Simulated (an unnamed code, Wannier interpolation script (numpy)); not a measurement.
# Strain and the Hall conductivities of LaSe, part 2 of 2

Aim: follow the Hall conductivities of LaSe as the cell is strained.

unnamed code; PBEsol, plane waves, spinors with spin–orbit coupling; Wannier interpolation.

So far. Step 5 (SCF on spinors, the unnamed code): The run, held to time reversal, converged; its Fermi energy lies at 12.09 eV on this program's zero. Step 8 (The state with spin–orbit coupling, the unnamed code): The run, held to time reversal, converged; its Fermi energy lies at 11.36 eV on this program's zero.

## Step 9: Wannier functions

Level of this step: PBEsol plane-wave DFT on spinors with spin-orbit coupling, PAW potentials; Wannier functions (unnamed code).

The Wannier step is made anew for this run.

Trial orbitals: La 6s, La 5d, La 4f, Se 4s and Se 4p (34 spinor functions). The windows are counted from the Fermi energy of the run before: outer to 11.7 eV above it, frozen to 1.6 eV.

Contents of input.yaml:

```yaml
crystal:
  lattice:
    - [0.0, 3.08942685, 3.08942685]
    - [3.08942685, 0.0, 3.08942685]
    - [3.08942685, 3.08942685, 0.0]
  atoms:
    - { symbol: La, position: [0.0, 0.0, 0.0] }
    - { symbol: Se, position: [0.5, 0.5, 0.5] }
kpoints:
  mp_grid: { grid: [6, 6, 6] }
scf:
  occupations: { method: fermi_dirac, width: 0.05 }
  n_extra_bands: 27
  max_iter: 120
hamiltonian:
  xc: pbesol
magnetization:
  noncollinear: true
  spin_orbit: true
checkpoint:
  read: ck
output:
  wannier:
    kmesh: [4, 4, 4]
    projections:
      - { species: La, l: s, shell: 6 }
      - { species: La, l: d, shell: 5 }
      - { species: La, l: f, shell: 4 }
      - { species: Se, l: s, shell: 4 }
      - { species: Se, l: p, shell: 4 }
    seedname: w
    disentanglement: { window: [-2.88, 23.07], frozen_window: [-2.88, 12.97] }
```

Command:

```console
$ dft run input.yaml --threads 4 --pin off --max-ram 9216MiB --backend cpu --events-out ev --progress --plain --runs-dir out
```

Numbers of over 12 decimals in the logs are rounded to 6 here.

The program printed:

```text
[...]
Crystal: 2 atoms, lattice volume = 58.974 Å³
Basis set: ecut = 420 eV, 1139 PW (Γ)
Bands: 54, of which v1, the nominal top of the filled ones, is band 27 counted from 1 (26 counted from 0)
Symmetry: 48 space group operations + 48 with time reversal
[...]
k-points: 16 of 216
Projection manifold: j_resolved (fully-relativistic pseudo-atomic orbitals)
[...]
k-point 0: bands = [... 23 lower, 8.5108, 8.5108, 8.5108, 11.3723, 11.3723, 11.3723, 11.3723, 11.4637, ... 23 higher]
  k-point 1: bands = [... 23 lower, 7.8419, 8.0094, 8.0094, 11.3532, 11.3532, 11.7028, 11.7028, 11.7485, ... 23 higher]
  k-point 2: bands = [... 23 lower, 7.1469, 7.3145, 7.3145, 11.6958, 11.6958, 12.2502, 12.2502, 12.2852, ... 23 higher]
  k-point 15: bands = [... 23 lower, 7.5038, 7.7488, 7.7488, 10.8032, 10.8032, 12.2689, 12.2689, 12.4959, ... 23 higher]
[key lines of the parts left out:]
SCF converged after 2 iterations
Magnetization: |M| = 0.0000 μB,  M = (+0.0000, +0.0000, +0.0000) μB
Free energy (F): -11594.855634 eV
Fermi energy:    11.362504 eV
```

Elapsed: 11 s, on 4 threads of Intel Xeon Platinum 8488C (Sapphire Rapids), shared host; peak memory 0.73 GiB.

The run wrote the overlaps, projections and energies for the next step.

## Step 10: Interpolation on dense meshes

The script again builds its own model from the overlaps and sums it.

Contents of berry.in:

```
seed = w
model = projections
fermi_energy = 11.36250
temperature = 300
threads = 4
electrons = 9
meshes = 28 28 28  60 60 60  88 88 88
reduce_mesh = true
outer_window = -2.88 22.59
frozen_window = -2.88 13.22
subspace_iterations = 15
spread_steps = 150
start = atomic
broadening = 0.1
bands_file = bands.tsv
path = 0 0 0  0.5 0 0.5  0.625 0.25 0.625  0.375 0.375 0.75  0 0 0  0.5 0.5 0.5
check_window = 1.5
```

Command:

```console
$ python berry.py berry.in
```

The program printed:

```text
Wannier interpolation of Berry-phase quantities

 bands 64, functions 34, k-points 64 (4 4 4), neighbours 8
 states in the outer window: 36 to 44; frozen: 22 to 28
 subspace: Omega_I = 47.8219 A^2 after 15 iterations; least singular value of the projections 3.40e-01; spread descent 22 steps; share on the trial orbitals 0.9931
 total spread 60.1497 A^2
   n      centre (A)                     spread (A^2)
   1    0.0000    0.0000    0.0000     4.7050
   2    0.0000    0.0000    0.0000     4.7050
   3    0.0000    0.0000    0.0000     2.3446
   4    0.0000    0.0000    0.0000     2.3446
   5    0.0000    0.0000    0.0000     2.7658
   6    0.0000    0.0000    0.0000     2.7658
[...]
sums are averaged over 96 operations of the point group (48 with time reversal)
 Fermi level of the model for 9 electrons at 300 K: 11.2485 eV (-114 meV from the typed one)

 bands on the path within 1.5 eV of the Fermi level: miss against the run's own, r.m.s. 39.4 meV, largest 198 meV (1658 levels)
 model ready after 11 s

 anomalous Hall conductivity at the Fermi level (S/cm)
   mesh            T = 0: yz          zx          xy    |  T: yz          zx          xy       seconds   points summed
   28   28   28          0.0         0.0         0.0  |         0.0         0.0         0.0      27.0     21952
   60   60   60          0.0         0.0         0.0  |         0.0         0.0         0.0       9.7      7680
   88   88   88          0.0         0.0         0.0  |         0.0         0.0         0.0      27.9     20992
 mesh 28 28 28: spin Hall z:xy x:yz y:zx     -43.7     -43.7     -43.7; orbital     423.3     423.3     423.3; Nernst   0.000   0.000   0.000
 mesh 60 60 60: spin Hall z:xy x:yz y:zx     -43.7     -43.7     -43.7; orbital     423.3     423.3     423.3; Nernst   0.000   0.000   0.000
 mesh 88 88 88: spin Hall z:xy x:yz y:zx     -43.6     -43.6     -43.6; orbital     423.4     423.4     423.4; Nernst   0.000   0.000   0.000
 largest part removed by the averaging on the shifted mesh 28 28 28 (noise of model and mesh): ahc 0, shc 0, ohc 1

 at the Fermi level, T = 300 K: states below 9.000, density of states 1.317 /eV a cell
[...]
plasma energies xx yy zz (eV):    5.369    5.369    5.369
[...]
spin Hall conductivity ((hbar/e) S/cm); rows current, columns field
   x         0.0        0.0        0.0
             0.0        0.0      -43.6
             0.0       43.6        0.0
   y         0.0        0.0       43.6
             0.0        0.0        0.0
           -43.6        0.0        0.0
   z         0.0      -43.6        0.0
            43.6        0.0        0.0
             0.0        0.0        0.0
 orbital (atom-centred) Hall conductivity ((hbar/e) S/cm); rows current, columns field
   x         0.0        0.0        0.0
             0.0        0.0      423.4
             0.0     -423.4        0.0
   y         0.0        0.0     -423.4
             0.0        0.0        0.0
           423.4        0.0        0.0
   z         0.0      423.4        0.0
          -423.4        0.0        0.0
             0.0        0.0        0.0
[...]
done after 75 s
```

Elapsed: 76 s, on 4 threads; peak memory 0.34 GiB.

Counting electrons on the dense mesh moves the Fermi energy by -114 meV from the typed one; the mesh and smearing of the self-consistent run and the miss of the model all enter. All sums of the script use the moved value.

The model follows the run's bands within 1.5 eV of the Fermi energy to 39 meV r.m.s. and 198 meV at worst, inside the 50 and 400 meV that were set as limits.

On the meshes from coarse to fine the spin Hall component z:xy at 300 K reads -44, -44 and -44 (hbar/e) S/cm. The last step changes it by under 1 %, so at the Fermi energy the sum has settled for this model.

## Step 11: Summary of results

- comparison: none obtained

In words: Fewer than two runs gave values that stand (unstrained: the model missed its limits and axial strain -0.040: the model missed its limits), so the series gives no comparison.

[Logs and program files are shortened in this print: banners, set-up blocks, solver, clock and traceback lines can be left out without a mark of their own.]

[Logs are printed without paths, hosts, clocks, repeated set-up lines and the standing remarks that a program may print on its own settings, such as how far it seeks lower states.]

[Hosts, paths, dates, database ids (printed as entryN), source tags and the programs' standing remarks are cut or masked in the printed files.]

[Where a cell is said to come from a database of computed structures, the database is the Materials Project.]

[Lattice constants of own cells that a recipe calls measured were typed without a cited source.]
